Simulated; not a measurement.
**Cu_Mg (+1) in a 54-atom cell of MgO (Fm-3m)**

One charge state (+1) of a substitutional impurity in MgO (Fm-3m), run in a cell of 54 host atoms with 1 Mg taken out and 1 Cu put in.

Main program and level: unnamed code; plane-wave PAW DFT, r2SCAN; relaxation and single points of a defect supercell at fixed charge in a uniform background.

### 1. Set-up

The cell holds 54 atoms: 26 Mg, 27 O and 1 Cu. Its edges and angles: a = 8.925 Å, b = 8.925 Å, c = 8.925 Å, α = 60.0°, β = 60.0°, γ = 60.0°. It derives from MgO (space group Fm-3m). Nearest the centre at fractional (0.667, 0.667, 0.333): Cu51 at 0.00 Å, O28 at 2.10 Å, O44 at 2.10 Å, O32 at 2.10 Å, O34 at 2.10 Å, O46 at 2.10 Å, O50 at 2.10 Å, Mg9 at 2.98 Å. The cell carries charge +1.

The host's dielectric constants go in as inputs: 3.24 for the electrons alone, 10.37 with the ions, from a response run on this crystal (DFPT, PBEsol) at that run's own cell.

The cell's shortest repeat is 8.9 Å.

### 2. Relaxation, r2SCAN

Random displacements of about 0.05 Å break the site symmetry at the start, so that the relaxation can reach a distorted minimum if there is one. Forces are taken at one point at (¼, ¼, ¼). The cell holds 1 electron fewer than the neutral one, with a uniform background that keeps it neutral on the whole.

The input, qp1.relax/input.yaml:

```yaml
crystal:
  lattice:
    - [0.0, 6.31124291, 6.31124291]
    - [6.31124291, 0.0, 6.31124291]
    - [6.31124291, 6.31124291, 0.0]
  atoms:
    - { symbol: Mg, position: [0.0, 0.0, 0.0] }
    - { symbol: O, position: [0.16666667, 0.16666667, 0.16666667] }
    - { symbol: Mg, position: [0.0, 0.0, 0.33333333] }
    - { symbol: O, position: [0.16666667, 0.16666667, 0.5] }
    - { symbol: Mg, position: [0.0, 0.0, 0.66666667] }
    - { symbol: O, position: [0.16666667, 0.16666667, 0.83333333] }
    - { symbol: Mg, position: [0.0, 0.33333333, 0.0] }
    - { symbol: O, position: [0.16666667, 0.5, 0.16666667] }
    - { symbol: Mg, position: [0.0, 0.33333333, 0.33333333] }
    - { symbol: O, position: [0.16666667, 0.5, 0.5] }
    - { symbol: Mg, position: [0.0, 0.33333333, 0.66666667] }
    - { symbol: O, position: [0.16666667, 0.5, 0.83333333] }
    - { symbol: Mg, position: [0.0, 0.66666667, 0.0] }
    - { symbol: O, position: [0.16666667, 0.83333333, 0.16666667] }
    - { symbol: Mg, position: [0.0, 0.66666667, 0.33333333] }
    - { symbol: O, position: [0.16666667, 0.83333333, 0.5] }
    - { symbol: Mg, position: [0.0, 0.66666667, 0.66666667] }
    - { symbol: O, position: [0.16666667, 0.83333333, 0.83333333] }
    - { symbol: Mg, position: [0.33333333, 0.0, 0.0] }
    - { symbol: O, position: [0.5, 0.16666667, 0.16666667] }
    - { symbol: Mg, position: [0.33333333, 0.0, 0.33333333] }
    - { symbol: O, position: [0.5, 0.16666667, 0.5] }
    - { symbol: Mg, position: [0.33333333, 0.0, 0.66666667] }
    - { symbol: O, position: [0.5, 0.16666667, 0.83333333] }
    - { symbol: Mg, position: [0.33333333, 0.33333333, 0.0] }
    - { symbol: O, position: [0.5, 0.5, 0.16666667] }
    - { symbol: Mg, position: [0.33333333, 0.33333333, 0.33333333] }
    - { symbol: O, position: [0.5, 0.5, 0.5] }
    - { symbol: Mg, position: [0.33333333, 0.33333333, 0.66666667] }
    - { symbol: O, position: [0.5, 0.5, 0.83333333] }
    - { symbol: Mg, position: [0.33333333, 0.66666667, 0.0] }
    - { symbol: O, position: [0.5, 0.83333333, 0.16666667] }
    - { symbol: Mg, position: [0.33333333, 0.66666667, 0.33333333] }
    - { symbol: O, position: [0.5, 0.83333333, 0.5] }
    - { symbol: Mg, position: [0.33333333, 0.66666667, 0.66666667] }
    - { symbol: O, position: [0.5, 0.83333333, 0.83333333] }
    - { symbol: Mg, position: [0.66666667, 0.0, 0.0] }
    - { symbol: O, position: [0.83333333, 0.16666667, 0.16666667] }
    - { symbol: Mg, position: [0.66666667, 0.0, 0.33333333] }
    - { symbol: O, position: [0.83333333, 0.16666667, 0.5] }
    - { symbol: Mg, position: [0.66666667, 0.0, 0.66666667] }
    - { symbol: O, position: [0.83333333, 0.16666667, 0.83333333] }
    - { symbol: Mg, position: [0.66666667, 0.33333333, 0.0] }
    - { symbol: O, position: [0.83333333, 0.5, 0.16666667] }
    - { symbol: Mg, position: [0.66666667, 0.33333333, 0.33333333] }
    - { symbol: O, position: [0.83333333, 0.5, 0.5] }
    - { symbol: Mg, position: [0.66666667, 0.33333333, 0.66666667] }
    - { symbol: O, position: [0.83333333, 0.5, 0.83333333] }
    - { symbol: Mg, position: [0.66666667, 0.66666667, 0.0] }
    - { symbol: O, position: [0.83333333, 0.83333333, 0.16666667] }
    - { symbol: Cu, position: [0.66666667, 0.66666667, 0.33333333] }
    - { symbol: O, position: [0.83333333, 0.83333333, 0.5] }
    - { symbol: Mg, position: [0.66666667, 0.66666667, 0.66666667] }
    - { symbol: O, position: [0.83333333, 0.83333333, 0.83333333] }
  host:
    repeats: [3, 3, 3]
    atoms:
      - { symbol: Mg, position: [0.0, 0.0, 0.0] }
      - { symbol: O, position: [0.5, 0.5, 0.5] }
total_charge: 1
basis:
  ecutwfc: 500
  xc_grid: 2
hamiltonian:
  xc: r2scan
  pseudopotentials: { kind: paw, paw: { folder: soft_1 } }
kpoints:
  mp_grid: { grid: [1, 1, 1], shift: [0.25, 0.25, 0.25] }
scf:
  occupations: { method: fixed }
  max_iter: 60
output:
  forces: true
  charged_corrections:
    epsilon: 3.24
    static_epsilon: 10.37
    defect_position: [0.666667, 0.666667, 0.333333]
relax:
  f_tol: 0.02
  max_steps: 80
  random_displacement: { amplitude: 0.05, seed: 3707 }
checkpoint:
  write: "../qp1.relax.run"
  compress: false
  write_wavefunctions: true
  write_every: 100000
```

Started as:

```console
$ dft run input.yaml --threads 4 --pin off --max-ram 7536MiB --backend cpu --events-out ev --progress --plain --runs-dir out
```

Numbers of over 12 decimals in the logs are rounded to 6 here.

The log of the run:

```text
[... repeated set-up lines and file paths are left out, and long positions are rounded to six places ...]
Engine: dft, aarch64-unknown-linux-gnu
Pseudopotentials: kind: paw
Pseudopotential: Mg, paw, valence charge 10, recommended cutoff 500 eV (meta_gga), soft_1/Mg.paw
Pseudopotential: O, paw, valence charge 6, recommended cutoff 500 eV (meta_gga), soft_1/O.paw
Pseudopotential: Cu, paw, valence charge 19, recommended cutoff 500 eV (meta_gga), soft_1/Cu.paw
Functional definition: r2SCAN
  parameter k0 = 0.174
  parameter k1 = 0.065
  parameter a1 = 4.9479
  exchange = r2scan_x(k0 = k0, k1 = k1, a1 = a1)
  correlation = r2scan_c
Crystal: 54 atoms, lattice volume = 502.776 Å³
Basis set: ecut = 500 eV, 12675 PW (Γ), exchange–correlation on 144×144×144 points (8 copies of the dense FFT grid, shifted against one another)
Bands: 274, of which v1, the nominal top of the filled ones, is band 220 counted from 1 (219 counted from 0)
Symmetry: 1 space group operations
k-points: 1
Non-local potential: Mg, projectors of the file, l = 0: 3, l = 1: 2, l = 2: 1
Non-local potential: O, projectors of the file, l = 0: 2, l = 1: 2, l = 2: 1
Non-local potential: Cu, projectors of the file, l = 0: 3, l = 1: 2, l = 2: 3, l = 3: 1
PAW form: soft (Blöchl's): semilocal exchange-correlation on the pseudo side does not see the compensation charge
PAW frozen core: Mg, regenerated for the run's functional (the file was generated under x = pbe(κ = 0.804, μ = 0.219515), c = pbe(β = 0.066725))
PAW frozen core: O, regenerated for the run's functional (the file was generated under x = pbe(κ = 0.804, μ = 0.219515), c = pbe(β = 0.066725))
PAW frozen core: Cu, regenerated for the run's functional (the file was generated under x = pbe(κ = 0.804, μ = 0.219515), c = pbe(β = 0.066725))
PAW one-centre angular grid: Mg, 302 points (default); XC on 224 Gauss nodes
PAW one-centre angular grid: O, 302 points (default); XC on 160 Gauss nodes
PAW one-centre angular grid: Cu, 590 points (default); XC on 160 Gauss nodes
Initial density: superposition of atomic densities (chi_scale 0.1, normalization cell, long waves kept (reshape's long-wave potential 0.05 eV rms))
Initial wavefunctions: pseudopotential atomic-orbital guess
Functional: x = r2scan, c = r2scan; τ floored in thin density (d = 2e-4 eV/Å³)
SCF iter   1: F=—  HF=-72150.949664 eV  |F-HF|=—  |Δ(HF+E_count)|=         —  Δρ=8.65e-2  dr2=2.23e1  dr2_τ=1.93e0  ethr=3.10e-3  ⟨swp⟩=5.0  Hψ=783  notcnv=0  defer=52
preconditioner: auto → Resta (q_TF=auto, 2.668 Å⁻¹)  ε∞=3.2  [insulator: Δε(μ)=0.078 eV  Ē_g=16.668 eV  n_scr=168 (ndim 8)  ℏωp=24.8 eV  f_vac=0.000  ε∞_Penn≈3.2]
SCF iter   2: F=—  HF=-72157.738579 eV  |F-HF|=—  |Δ(HF+E_count)|=    6.79e0  Δρ=5.27e-2  dr2=8.79e0  dr2_τ=4.91e-1  ethr=3.10e-3  ⟨swp⟩=2.0  Hψ=486  notcnv=0  defer=52
SCF iter   3: F=—  HF=-72161.091753 eV  |F-HF|=—  |Δ(HF+E_count)|=    3.35e0  Δρ=4.58e-2  dr2=7.60e0  dr2_τ=4.53e-1  ethr=2.00e-3  ⟨swp⟩=3.0  Hψ=517  notcnv=0  defer=52
SCF iter   4: F=—  HF=-72161.546427 eV  |F-HF|=—  |Δ(HF+E_count)|=   4.55e-1  Δρ=5.48e-2  dr2=1.61e1  dr2_τ=1.77e-1  ethr=1.73e-3  ⟨swp⟩=2.0  Hψ=446  notcnv=0  defer=52
SCF iter   5: F=—  HF=-72160.940979 eV  |F-HF|=—  |Δ(HF+E_count)|=   6.05e-1  Δρ=2.18e-2  dr2=1.74e0  dr2_τ=8.52e-2  ethr=1.73e-3  ⟨swp⟩=2.0  Hψ=341  notcnv=0  defer=52
SCF iter   6: F=—  HF=-72161.101862 eV  |F-HF|=—  |Δ(HF+E_count)|=   1.61e-1  Δρ=2.76e-2  dr2=2.14e0  dr2_τ=8.16e-2  ethr=3.95e-4  ⟨swp⟩=2.0  Hψ=296  notcnv=0  defer=52
SCF iter   7: F=—  HF=-72161.015161 eV  |F-HF|=—  |Δ(HF+E_count)|=   8.67e-2  Δρ=2.26e-2  dr2=1.56e0  dr2_τ=3.65e-2  ethr=3.95e-4  ⟨swp⟩=2.0  Hψ=269  notcnv=0  defer=52
SCF iter   8: F=—  HF=-72161.037535 eV  |F-HF|=—  |Δ(HF+E_count)|=   2.24e-2  Δρ=1.99e-2  dr2=1.26e0  dr2_τ=5.45e-2  ethr=3.54e-4  ⟨swp⟩=2.0  Hψ=296  notcnv=0  defer=52
SCF iter   9: F=—  HF=-72161.055346 eV  |F-HF|=—  |Δ(HF+E_count)|=   1.78e-2  Δρ=1.99e-2  dr2=1.21e0  dr2_τ=2.63e-2  ethr=2.87e-4  ⟨swp⟩=2.0  Hψ=226  notcnv=0  defer=52
[...]
SCF iter  54: F=—  HF=-72160.889342 eV  |F-HF|=—  |Δ(HF+E_count)|=   4.38e-4  Δρ=1.33e-2  dr2=5.09e-1  dr2_τ=1.78e-2  ethr=2.24e-6  ⟨swp⟩=1.0  Hψ=224  notcnv=0  defer=50
SCF iter  55: F=—  HF=-72160.889030 eV  |F-HF|=—  |Δ(HF+E_count)|=   3.12e-4  Δρ=1.47e-2  dr2=6.39e-1  dr2_τ=2.24e-2  ethr=2.24e-6  ⟨swp⟩=1.0  Hψ=224  notcnv=0  defer=50
SCF iter  56: F=—  HF=-72160.888979 eV  |F-HF|=—  |Δ(HF+E_count)|=   5.13e-5  Δρ=7.09e-3  dr2=1.48e-1  dr2_τ=4.55e-3  ethr=2.24e-6  ⟨swp⟩=1.0  Hψ=224  notcnv=0  defer=50
SCF iter  57: F=—  HF=-72160.888739 eV  |F-HF|=—  |Δ(HF+E_count)|=   2.40e-4  Δρ=5.50e-3  dr2=8.87e-2  dr2_τ=3.01e-3  ethr=2.24e-6  ⟨swp⟩=1.0  Hψ=294  notcnv=0  defer=50
SCF iter  58: F=—  HF=-72160.889817 eV  |F-HF|=—  |Δ(HF+E_count)|=   1.08e-3  Δρ=1.29e-2  dr2=5.02e-1  dr2_τ=1.78e-2  ethr=2.24e-6  ⟨swp⟩=1.0  Hψ=502  notcnv=0  recentre
SCF iter  59: F=—  HF=-72160.889752 eV  |F-HF|=—  |Δ(HF+E_count)|=   6.49e-5  Δρ=1.31e-2  dr2=5.15e-1  dr2_τ=1.82e-2  ethr=2.24e-6  ⟨swp⟩=1.0  Hψ=502  notcnv=0
SCF iter  60: F=—  HF=-72160.889032 eV  |F-HF|=—  |Δ(HF+E_count)|=   7.20e-4  Δρ=1.41e-2  dr2=5.96e-1  dr2_τ=2.07e-2  ethr=2.24e-6  ⟨swp⟩=1.0  Hψ=502  notcnv=0
Error: did not converge after 60 iterations: dr2 = 5.96e-1 (threshold 1.00e-5), under the density mixer `msr1`, which `scf.mixing.algorithm: auto` chose by the deck's other keys (type `scf.mixing.algorithm: msr1` to keep it); [...]
```

Elapsed: 44 s, on 4 threads of Arm Neoverse V2, shared host; peak memory 1.3 GiB.

Residual by cycle:

cycle, log10 residual and a bar from the least value:
```
        1        1.3 ##############################
        6        0.3 ####################
       12       -0.1 ################
       17       -1.4 ####
       22       -0.7 ###########
       28       -0.5 ############
       33       -1.0 ########
       39       -0.3 ###############
       44       -1.8 
       49       -0.2 ###############
       55       -0.2 ###############
       60       -0.2 ###############
```

No converged result was reached; the numbers in the log don't describe the system.

After 60 cycles the residual stands at 0.60, against 0.067 at cycle 31 and a least value of 0.0098. The cap of 60 cycles in the input ended the loop.

The program's message: “Error: did not converge after 60 iterations: dr2 = 5.96e-1 (threshold 1.00e-5), under the density mixer `msr1`, which `scf.mixing.algorithm: auto` chose by the deck's other keys (type `scf.mixing.algo …”

(Continued in part 2 of 3.)

[Logs are printed without paths, hosts, clocks, repeated set-up lines and the standing remarks that a program may print on its own settings, such as how far it seeks lower states.]

[Hosts, paths, dates, database ids (printed as entryN), source tags and the programs' standing remarks are cut or masked in the printed files.]

[A defect's name tells the site on which it was built; relaxed atoms can leave that site.]

[For some hosts the program warned that the k-mesh of the response run may be too coarse for force constants and the static dielectric constant; such warnings are not shown here.]
